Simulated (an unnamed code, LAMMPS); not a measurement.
**Amorphous Cd12Hg24S36 (72 atoms): cost and accuracy of settings**

Aim: see how far forces, energy and pressure of amorphous Cd12Hg24S36 (72 atoms) move when the settings change, and what each change costs. A setting counts as converged where the r.m.s. difference of forces stays under 1 % of the r.m.s. force.

Calculated with the unnamed code; Kohn-Sham DFT, PBE, PAW (set soft_2, large core), plane waves.

## 1. The structure

The cell holds 72 atoms: 12 Cd, 24 Hg and 36 S. Cell: a = 12.348 Å, b = 12.348 Å, c = 12.348 Å, α = 90.0°, β = 90.0°, γ = 90.0°. 72 atoms (12 Cd, 24 Hg, 36 S) placed at random at 6.45 g/cm³, melted at 2500 K for 10 ps at fixed volume with the Stillinger-Weber II-VI potential (Zhou et al., Phys. Rev. B 88, 085309 (2013)). Quenched from 2500 K to 100 K at 300 K/ps and fixed volume, held 5 ps, then minimised at fixed cell.

Before any run, some limits are plain. The quench rate of 300 K/ps is many orders above laboratory rates, so the cell is likely richer in defects and strain than a real sample. The network of bonds at the start is that of the classical potential that made the cell, and needn't be the one that DFT or experiment would give. Only the Γ point is sampled, in a cell whose shortest periodic width is 12 Å. Spin–orbit coupling is left out, which matters for the levels of the heavy elements.

## 2. How the cell was made

A classical potential makes the cell.

This step: classical MD, Stillinger-Weber II-VI potential (Zhou et al., Phys. Rev. B 88, 085309 (2013)) (LAMMPS 22 Jul 2025 - Update 4).

Input file in.lmp:

```
# melt-quench of Cd12Hg24S36
units metal
atom_style atomic
boundary p p p
region box block 0 12.3485 0 12.3485 0 12.3485
create_box 3 box
mass 1 112.4140   # Cd
mass 2 200.5920   # Hg
mass 3 32.0600   # S
create_atoms 1 random 12 76850 NULL overlap 2.14 maxtry 2000
create_atoms 2 random 24 76857 NULL overlap 2.14 maxtry 2000
create_atoms 3 random 36 76864 NULL overlap 2.14 maxtry 2000
pair_style sw
pair_coeff * * CdTeZnSeHgS0.sw Cd Hg S
neigh_modify delay 0 every 1 check yes
thermo_style custom step time temp pe press density
thermo_modify norm yes
timestep 0.001
thermo 100
min_style cg
minimize 1e-4 1e-4 200 2000
reset_timestep 0
velocity all create 2500 76851 mom yes dist gaussian
fix lim all nve/limit 0.05
fix lan all langevin 2500 2500 0.1 76852 zero yes
thermo 500
run 1000 post no
unfix lim
unfix lan
thermo 1666
fix md all nvt temp 2500 2500 0.1
run 10000 post no
unfix md
thermo 800
fix md all nvt temp 2500 100 0.1
run 8000 post no
unfix md
thermo 2500
fix md all nvt temp 100 100 0.1
run 5000 post no
unfix md
thermo 100
min_style cg
minimize 0 1e-3 2000 20000
write_dump all custom glass.dump id type xs ys zs modify sort id
```

Run with:

```sh
lmp -in in.lmp -log none -nocite
```

Numbers of over 12 decimals in the logs are rounded to 6 here.

What it wrote:

```text
LAMMPS (22 Jul 2025 - Update 4)
Created orthogonal box = (0 0 0) to (12.3485 12.3485 12.3485)
Created 12 atoms
Created 24 atoms
Created 36 atoms
   Step          Time           Temp          PotEng         Press         Density
         0   0              0              0.69907958     456512.7       6.4529669
        93   0.093          0             -1.8166809      5891.0252      6.4529669
Minimization stats:
  Stopping criterion = energy tolerance
  Energy initial, next-to-last, final =
     0.699079580339454  -1.81650788488074  -1.81668093626492
  Force two-norm initial, final = 107.98737 0.47438734
  Iterations, force evaluations = 93 157
   Step          Time           Temp          PotEng         Press         Density
         0   0              2500          -1.8166809      18905.885      6.4529669
       500   0.5            2694.9996     -1.4483656      61562.473      6.4529669
[... 10 lines left out ...]
[... 1 line left out ...]
   Step          Time           Temp          PotEng         Press         Density
[... 12 lines left out ...]
   Step          Time           Temp          PotEng         Press         Density
[... 2 lines left out ...]
     22500   22.5           100.04113     -1.9483155     -5023.1817      6.4529669
     24000   24             82.619747     -1.9487191     -4080.1407      6.4529669
   Step          Time           Temp          PotEng         Press         Density
     24000   24             82.619747     -1.9487191     -4080.1414      6.4529669
     24065   24.065         82.619747     -1.9609194     -4950.7669      6.4529669
Minimization stats:
  Stopping criterion = force tolerance
  Energy initial, next-to-last, final =
     -1.94871913855537  -1.96091941898984  -1.96091941990386
  Force two-norm initial, final = 3.6739644 0.00097765466
  Iterations, force evaluations = 65 130
```

## 3. Plane-wave single point

The first run fixes the reference, at a cutoff of 420 eV.

Input file input.yaml:

```yaml
crystal:
  lattice:
    - [12.3485, 0.0, 0.0]
    - [0.0, 12.3485, 0.0]
    - [0.0, 0.0, 12.3485]
  atoms:
    - { symbol: Cd, position: [0.31916, 0.73567, 0.14604] }
    - { symbol: Cd, position: [0.22652, 0.18674, 0.00933] }
    - { symbol: Cd, position: [0.77753, 0.39932, 0.16362] }
    - { symbol: Cd, position: [0.64148, 0.60578, 0.70552] }
    - { symbol: Cd, position: [0.14983, 0.88759, 0.86432] }
    - { symbol: Cd, position: [0.07185, 0.6889, 0.35009] }
    - { symbol: Cd, position: [0.5207, 0.13782, 0.43587] }
    - { symbol: Cd, position: [0.43153, 0.76342, 0.44655] }
    - { symbol: Cd, position: [0.82834, 0.8689, 0.9107] }
    - { symbol: Cd, position: [0.94115, 0.68263, 0.15741] }
    - { symbol: Cd, position: [0.8907, 0.20429, 0.94816] }
    - { symbol: Cd, position: [0.04304, 0.97367, 0.15961] }
    - { symbol: Hg, position: [0.97132, 0.96817, 0.55222] }
    - { symbol: Hg, position: [0.14736, 0.45611, 0.08964] }
    - { symbol: Hg, position: [0.29568, 0.98041, 0.99459] }
    - { symbol: Hg, position: [0.88216, 0.3422, 0.73173] }
    - { symbol: Hg, position: [0.18944, 0.40589, 0.7367] }
    - { symbol: Hg, position: [0.12818, 0.47702, 0.4169] }
    - { symbol: Hg, position: [0.19465, 0.90058, 0.41028] }
    - { symbol: Hg, position: [0.49159, 0.86602, 0.7507] }
    - { symbol: Hg, position: [0.01478, 0.24948, 0.50566] }
    - { symbol: Hg, position: [0.55721, 0.47935, 0.3747] }
    - { symbol: Hg, position: [0.86403, 0.52511, 0.46638] }
    - { symbol: Hg, position: [0.48619, 0.44247, 0.02796] }
    - { symbol: Hg, position: [0.729, 0.04229, 0.18265] }
    - { symbol: Hg, position: [0.50464, 0.16065, 0.07757] }
    - { symbol: Hg, position: [0.74159, 0.76227, 0.4218] }
    - { symbol: Hg, position: [0.87342, 0.54687, 0.87915] }
    - { symbol: Hg, position: [0.29943, 0.60821, 0.84286] }
    - { symbol: Hg, position: [0.00597, 0.66597, 0.66774] }
    - { symbol: Hg, position: [0.73713, 0.07771, 0.66134] }
    - { symbol: Hg, position: [0.50663, 0.90279, 0.24731] }
    - { symbol: Hg, position: [0.45949, 0.36494, 0.61931] }
    - { symbol: Hg, position: [0.23339, 0.21862, 0.33626] }
    - { symbol: Hg, position: [0.54129, 0.70964, 0.05028] }
    - { symbol: Hg, position: [0.44434, 0.16873, 0.79899] }
    - { symbol: S, position: [0.64038, 0.96993, 0.40154] }
    - { symbol: S, position: [0.59079, 0.64401, 0.50247] }
    - { symbol: S, position: [0.16746, 0.08677, 0.50693] }
    - { symbol: S, position: [0.39514, 0.1105, 0.59695] }
    - { symbol: S, position: [0.61824, 0.53042, 0.17865] }
    - { symbol: S, position: [0.68415, 0.40122, 0.70269] }
    - { symbol: S, position: [0.48694, 0.99847, 0.91968] }
    - { symbol: S, position: [0.7247, 0.22745, 0.064] }
    - { symbol: S, position: [0.35635, 0.43502, 0.34123] }
    - { symbol: S, position: [0.94037, 0.76728, 0.49512] }
    - { symbol: S, position: [0.19138, 0.74162, 0.73157] }
    - { symbol: S, position: [0.57359, 0.31066, 0.89033] }
    - { symbol: S, position: [0.83514, 0.12634, 0.47469] }
    - { symbol: S, position: [0.04042, 0.16584, 0.08636] }
    - { symbol: S, position: [0.29027, 0.66117, 0.3331] }
    - { symbol: S, position: [0.08646, 0.03912, 0.74168] }
    - { symbol: S, position: [0.01672, 0.45823, 0.61444] }
    - { symbol: S, position: [0.81616, 0.72531, 0.75276] }
    - { symbol: S, position: [0.84682, 0.35195, 0.35163] }
    - { symbol: S, position: [0.86554, 0.04913, 0.81928] }
    - { symbol: S, position: [0.00442, 0.83084, 0.01504] }
    - { symbol: S, position: [0.18588, 0.65065, 0.01431] }
    - { symbol: S, position: [0.66381, 0.88218, 0.63262] }
    - { symbol: S, position: [0.88906, 0.94889, 0.30356] }
    - { symbol: S, position: [0.66736, 0.89012, 0.0463] }
    - { symbol: S, position: [0.24918, 0.93033, 0.20537] }
    - { symbol: S, position: [0.40475, 0.11247, 0.25821] }
    - { symbol: S, position: [0.6354, 0.31099, 0.47788] }
    - { symbol: S, position: [0.3351, 0.33391, 0.12311] }
    - { symbol: S, position: [0.4963, 0.67951, 0.84414] }
    - { symbol: S, position: [0.23468, 0.21357, 0.8079] }
    - { symbol: S, position: [0.75039, 0.73239, 0.21457] }
    - { symbol: S, position: [0.33981, 0.87213, 0.59733] }
    - { symbol: S, position: [0.93539, 0.50015, 0.07154] }
    - { symbol: S, position: [0.26229, 0.33238, 0.54602] }
    - { symbol: S, position: [0.07199, 0.33463, 0.2587] }
kpoints:
  mp_grid: { grid: [1, 1, 1] }
hamiltonian:
  xc: pbe
  pseudopotentials: { kind: paw, core: large }
scf:
  occupations: { method: gaussian, width: 0.05 }
output:
  forces: true
  stress: true
  populations: true
  dos:
    method: { smearing: { sigma: 0.1 } }
    de: 0.1
    projected: { site_lists: { Cd: [Cd], Hg: [Hg], S: [S] } }
  eigenvalues: true
  write_density: true
  write_potential: true
  volumetric_format: npy
```

Run with:

```sh
dft run input.yaml --threads 4 --pin off --max-ram 8192MiB --backend cpu --events-out ev --progress --plain --runs-dir out
```

What it wrote:

```text
Engine: dft, aarch64-unknown-linux-gnu
Pseudopotentials: kind: paw
Pseudopotential: Cd, paw, valence charge 20, recommended cutoff 420 eV (normal), Cd.paw
Pseudopotential: Hg, paw, valence charge 12, recommended cutoff 420 eV (normal), Hg.paw#standard-large-core
Pseudopotential: S, paw, valence charge 6, recommended cutoff 420 eV (normal), S.paw
[... 5 lines on functional and potentials left out ...]
Crystal: 72 atoms, lattice volume = 1882.967 Å³
Basis set: ecut = 420 eV, 36785 PW (Γ), exchange–correlation on 180×180×180 points (8 copies of the dense FFT grid, shifted against one another)
Bands: 447, of which v1, the nominal top of the filled ones, is band 372 counted from 1 (371 counted from 0)
Symmetry: 1 space group operations
Space group: P1 (ITA 1), of the structure as read, at distance tolerance 1.2e-4 Å
k-points: 1
[... 7 lines on functional and potentials left out ...]
Initial density: superposition of atomic densities (chi_scale 0.1, normalization cell, long waves kept (reshape's long-wave potential 0.76 eV rms))
Initial wavefunctions: pseudopotential atomic-orbital guess
Functional: x = pbe(κ = 0.804, μ = 0.219515), c = pbe(β = 0.066725)
SCF iter   1: F=—  HF=-395753.551608 eV  |F-HF|=—  |Δ(HF+E_count)|=         —  Δρ=4.10e-2  dr2=1.94e2  ethr=3.10e-3  ⟨swp⟩=6.0  Hψ=1741  notcnv=0  defer=20
preconditioner: auto → LDOS  [insulator: Δε(μ)=0.070 eV  Ē_g=9.324 eV  σ=0.050 eV  W_gap=0.67  n_scr=436 (ndim 8)  ℏωp=21.8 eV  f_vac=0.053  D(μ)=27.89/eV (n_scr^D=146)  ε∞_Penn≈6.5  β→1.0]
SCF iter   2: F=—  HF=-395745.443536 eV  |F-HF|=—  |Δ(HF+E_count)|=    8.11e0  Δρ=4.63e-2  dr2=1.01e2  ethr=3.10e-3  ⟨swp⟩=3.0  Hψ=909  notcnv=0  defer=63
SCF iter   3: F=—  HF=-395730.850145 eV  |F-HF|=—  |Δ(HF+E_count)|=    1.46e1  Δρ=9.23e-3  dr2=4.23e0  ethr=3.10e-3  ⟨swp⟩=3.0  Hψ=903  notcnv=0  defer=62
SCF iter   4: F=—  HF=-395730.338086 eV  |F-HF|=—  |Δ(HF+E_count)|=   5.12e-1  Δρ=3.17e-3  dr2=4.18e-1  ethr=5.68e-4  ⟨swp⟩=4.0  Hψ=833  notcnv=0  defer=61
SCF iter   5: F=—  HF=-395730.301351 eV  |F-HF|=—  |Δ(HF+E_count)|=   3.67e-2  Δρ=1.49e-3  dr2=1.06e-1  ethr=5.62e-5  ⟨swp⟩=2.0  Hψ=674  notcnv=0  defer=61
SCF iter   6: F=—  HF=-395730.294303 eV  |F-HF|=—  |Δ(HF+E_count)|=   7.05e-3  Δρ=8.91e-4  dr2=3.93e-2  ethr=1.42e-5  ⟨swp⟩=2.0  Hψ=674  notcnv=0  defer=61
SCF iter   7: F=—  HF=-395730.291926 eV  |F-HF|=—  |Δ(HF+E_count)|=   2.38e-3  Δρ=5.86e-4  dr2=1.65e-2  ethr=5.29e-6  ⟨swp⟩=3.0  Hψ=685  notcnv=0  defer=61
SCF iter   8: F=—  HF=-395730.290333 eV  |F-HF|=—  |Δ(HF+E_count)|=   1.59e-3  Δρ=3.01e-4  dr2=4.78e-3  ethr=2.22e-6  ⟨swp⟩=2.0  Hψ=448  notcnv=0  defer=61
SCF iter   9: F=—  HF=-395730.289799 eV  |F-HF|=—  |Δ(HF+E_count)|=   5.34e-4  Δρ=1.20e-4  dr2=6.84e-4  ethr=6.43e-7  ⟨swp⟩=2.0  Hψ=494  notcnv=0  defer=61
SCF iter  10: F=—  HF=-395730.289711 eV  |F-HF|=—  |Δ(HF+E_count)|=   8.82e-5  Δρ=4.78e-5  dr2=1.06e-4  ethr=9.19e-8  ⟨swp⟩=2.0  Hψ=677  notcnv=0  defer=61
SCF iter  11: F=—  HF=-395730.289667 eV  |F-HF|=—  |Δ(HF+E_count)|=   4.37e-5  Δρ=1.94e-5  dr2=1.96e-5  ethr=1.43e-8  ⟨swp⟩=2.0  Hψ=611  notcnv=0  defer=61
SCF iter  12: F=—  HF=-395730.293911 eV  |F-HF|=—  |Δ(HF+E_count)|=   4.24e-3  Δρ=1.01e-5  dr2=5.49e-6  ethr=2.63e-9  ⟨swp⟩=2.0  Hψ=672  notcnv=0  defer=61
SCF iter  13: F=—  HF=-395730.293911 eV  |F-HF|=—  |Δ(HF+E_count)|=   5.02e-7  Δρ=5.41e-6  dr2=1.56e-6  ethr=7.39e-10  ⟨swp⟩=2.0  Hψ=611  notcnv=0  defer=61
SCF iter  14: F=—  HF=-395730.293911 eV  |F-HF|=—  |Δ(HF+E_count)|=   1.56e-7  Δρ=2.81e-6  dr2=3.94e-7  ethr=2.10e-10  ⟨swp⟩=2.0  Hψ=492  notcnv=0  defer=61
SCF iter  15: F=—  HF=-395730.293911 eV  |F-HF|=—  |Δ(HF+E_count)|=   3.96e-8  Δρ=1.39e-6  dr2=1.06e-7  ethr=1.34e-11  ⟨swp⟩=15.0  Hψ=3487  notcnv=0
SCF iter  16: F=-395730.293911 eV  HF=-395730.293911 eV  |F-HF|=2.29e-8  |Δ(HF+E_count)|=   7.57e-9  Δρ=6.69e-7  dr2=2.64e-8  ethr=1.34e-11  ⟨swp⟩=7.0  Hψ=2258  notcnv=0
SCF 1 converged in 16 iterations: F = -395730.293911 eV  dr2 = 2.64e-8
  greatest PAW one-centre occupation: 1.000 electrons in one spin orbital (limit 2), on the Cd atom at site 5 (counted from 0), in its partial waves of l = 0
SCF converged after 16 iterations
Free energy (F): -395730.293911 eV
Harris-Foulkes:  -395730.293911 eV  (|F-HF|=2.29e-8)
Internal energy: -395730.249441 eV  (E = F + TS)
E sigma→0 (E₀):  -395730.271676 eV
Entropy (-TS):   -0.044469 eV (-0.618 meV/atom)
Fermi energy:    6.601711 eV
--- Per-component energies (eV) ---
  E_band       = -6047.942698
  E_kinetic    = 18256.490400
  E_local      = -78908.293109  (includes V_loc(G=0)·N_el)
  E_nonlocal   = 6942.623456
  E_hartree    = 33730.282764
  E_xc         = -12620.191867
  E_vxc        = -9186.536185  (∫ρ·V_xc dr)
  E_paw        = -306858.239147  (= ΣΔE_a)
  E_vpaw       = -10612.784750  (= ΣTr[D̂ρ^β])
  E_aug_tail   = -0.006973  (compensation charges beyond the density's cutoff)
  E_ewald      = -56272.914967
  E_smearing   = -0.044469  (= −TS)
  E_closure    = -0.000000  (closes the sum)
  Σ components = -395730.293911   (vs F -395730.293911, Δ=0.00e0)
--- Forces (eV/Å), atoms counted from 1 ---
  atom   1  Cd     0.04320284     0.24061813    -0.14767954
  atom   2  Cd    -0.46945579     1.21995449     0.01293021
  atom   3  Cd     0.02448927    -0.08180722     0.23042947
  atom   4  Cd     0.07814472     0.00196273     0.08612670
  atom   5  Cd    -1.07012472    -0.26645426    -0.29423683
  atom   6  Cd     0.16170318     0.21262364    -0.09998492
  atom   7  Cd     0.04992186     0.16608130    -0.03400804
  atom   8  Cd    -0.04577495     0.03652231     0.41078182
  atom   9  Cd    -0.11965104    -0.03307504     0.22265258
  atom  10  Cd    -0.11389986     0.53482593    -0.12040859
  atom  11  Cd     0.20728217    -0.16524498    -0.05108456
  atom  12  Cd    -0.30346138    -0.11996028     0.34757947
  atom  13  Hg     0.09960586     0.29969446     0.10788773
  atom  14  Hg     0.62818053     0.12718612     0.46184222
[...]
atom  71  S      0.59537689     0.46172706    -0.08081577
  atom  72  S      0.23699711     0.11617702     0.40605330
  max |Σ_I F_I| component: 6.30e-5 eV/Å
--- Stress (GPa, compression-positive) ---
       -0.449390      -0.389840      -0.149741
       -0.389840      -0.590982      -0.057891
       -0.149741      -0.057891      -0.658505
  P = ⅓ Tr σ = -0.5663 GPa (-5.663 kbar)
--- Band table (eV) ---
  k-point 0: bands = ["-95.9149", "-95.7392", "-95.7180", "-95.6414", [... 431 levels ...], "11.7003", "11.7131", "11.7592", "11.8267", "11.9252", "12.0089", "12.0506", "12.0714", "12.1049", "12.1682", "12.2065", "12.2450"]
--- Löwdin populations: 72 sites ---
  site symbol       q [e]
     0     Cd     18.9253
     1     Cd     18.8720
     2     Cd     18.7544
[...]
71      S      6.5905
  spilling = 0.009547 (of n_electrons = 744.000000)
```

It took 46 s on 4 threads of Arm Neoverse V2, shared host; peak memory 2.6 GiB.

Reading the cycles: dr2 is the Hartree energy of the density residual (eV), the measure of convergence; HF is the Harris–Foulkes estimate of the energy, which meets the free energy F at convergence.

The program notes that potentials were chosen by core size.

The run gave:

- free energy: -395730.2939 eV
- free energy per atom: -5496.2541 eV/atom
- SCF cycles: 16
- pressure: -0.5663 GPa
- r.m.s. force component: 0.3758 eV/Å
- longest force: 1.307 eV/Å
- Fermi energy: 6.602 eV
- levels partly filled by over 2 per cent: 3
- spilling of the projection: 0.009547

The r.m.s. force component of 0.38 eV/Å and the pressure of -0.57 GPa set the scale for the differences below.

## 4. Small-core PAW

Another set of potentials is tried, to see how much of the result hangs on them. The valence count goes from 744 to 936 electrons, so the frozen core changes too.

This step: Kohn-Sham DFT, PBE, PAW (set soft_2), plane waves (unnamed code).

input.yaml, the sections that differ from step 3:

```yaml
hamiltonian:
  xc: pbe
  pseudopotentials: { kind: paw }
output:
  forces: true
  stress: true
  populations: intrinsic
  dos:
    method: { smearing: { sigma: 0.15 } }
    de: 0.1
    projected: { site_lists: { Cd: [Cd], Hg: [Hg], S: [S] } }
  eigenvalues: true
# crystal, kpoints, scf: as in step 3
```

What it wrote:

```text
[...]
Crystal: 72 atoms, lattice volume = 1882.967 Å³
Basis set: ecut = 420 eV, 36785 PW (Γ), exchange–correlation on 180×180×180 points (8 copies of the dense FFT grid, shifted against one another)
Bands: 562, of which v1, the nominal top of the filled ones, is band 468 counted from 1 (467 counted from 0)
Symmetry: 1 space group operations
[...]
k-points: 1
[...]
SCF iter   1: F=—  HF=-463041.287492 eV  |F-HF|=—  |Δ(HF+E_count)|=         —  Δρ=5.47e-3  dr2=1.51e0  ethr=1.77e-3  ⟨swp⟩=5.0  Hψ=1838  notcnv=0  defer=59
[...]
SCF iter  11: F=—  HF=-463041.146232 eV  |F-HF|=—  |Δ(HF+E_count)|=   2.05e-7  Δρ=2.89e-6  dr2=3.60e-7  ethr=2.63e-10  ⟨swp⟩=2.0  Hψ=773  notcnv=0  defer=80
SCF iter  12: F=-463041.146232 eV  HF=-463041.146232 eV  |F-HF|=5.84e-8  |Δ(HF+E_count)|=   2.96e-8  Δρ=1.27e-6  dr2=7.56e-8  ethr=1.07e-11  ⟨swp⟩=11.0  Hψ=2507  notcnv=0
SCF 1 converged in 12 iterations: F = -463041.146232 eV  dr2 = 7.56e-8
[...]
SCF converged after 12 iterations
Free energy (F): -463041.146232 eV
[...]
Internal energy: -463041.101801 eV  (E = F + TS)
E sigma→0 (E₀):  -463041.124017 eV
Entropy (-TS):   -0.044430 eV (-0.617 meV/atom)
Fermi energy:    7.572822 eV
[...]
Σ components = -463041.146232   (vs F -463041.146232, Δ=0.00e0)
--- Forces (eV/Å), atoms counted from 1 ---
  atom   1  Cd     0.04336983     0.24027903    -0.14763096
  atom   2  Cd    -0.46907423     1.21869601     0.01294190
  atom   3  Cd     0.02459240    -0.08187135     0.23044653
  atom   4  Cd     0.07813839     0.00193895     0.08603343
[...]
atom  72  S      0.23587958     0.11571080     0.40536202
  max |Σ_I F_I| component: 6.72e-5 eV/Å
--- Stress (GPa, compression-positive) ---
       -0.438888      -0.389819      -0.149904
       -0.389819      -0.580896      -0.058516
       -0.149904      -0.058516      -0.647881
  P = ⅓ Tr σ = -0.5559 GPa (-5.559 kbar)
--- Band table (eV) ---
[...]
--- intrinsic populations: 72 sites ---
  site symbol       q [e]
     0     Cd     18.9651
     1     Cd     18.8995
     2     Cd     18.7791
[...]
71      S      6.7200
  spilling = -0.000000 (of n_electrons = 936.000000)
```

The job ended after 44 s (4 threads; peak memory 3 GiB; 2.8 min of CPU time).

Forces differ from the reference by 0.67 meV/Å r.m.s., 0.18 % of their size.

(Part 1 of 3 ends here.)

[Logs are printed without paths, hosts, clocks, repeated set-up lines and the standing remarks that a program may print on its own settings, such as how far it seeks lower states.]

[Hosts, paths, dates, database ids (printed as entryN), source tags and the programs' standing remarks are cut or masked in the printed files.]
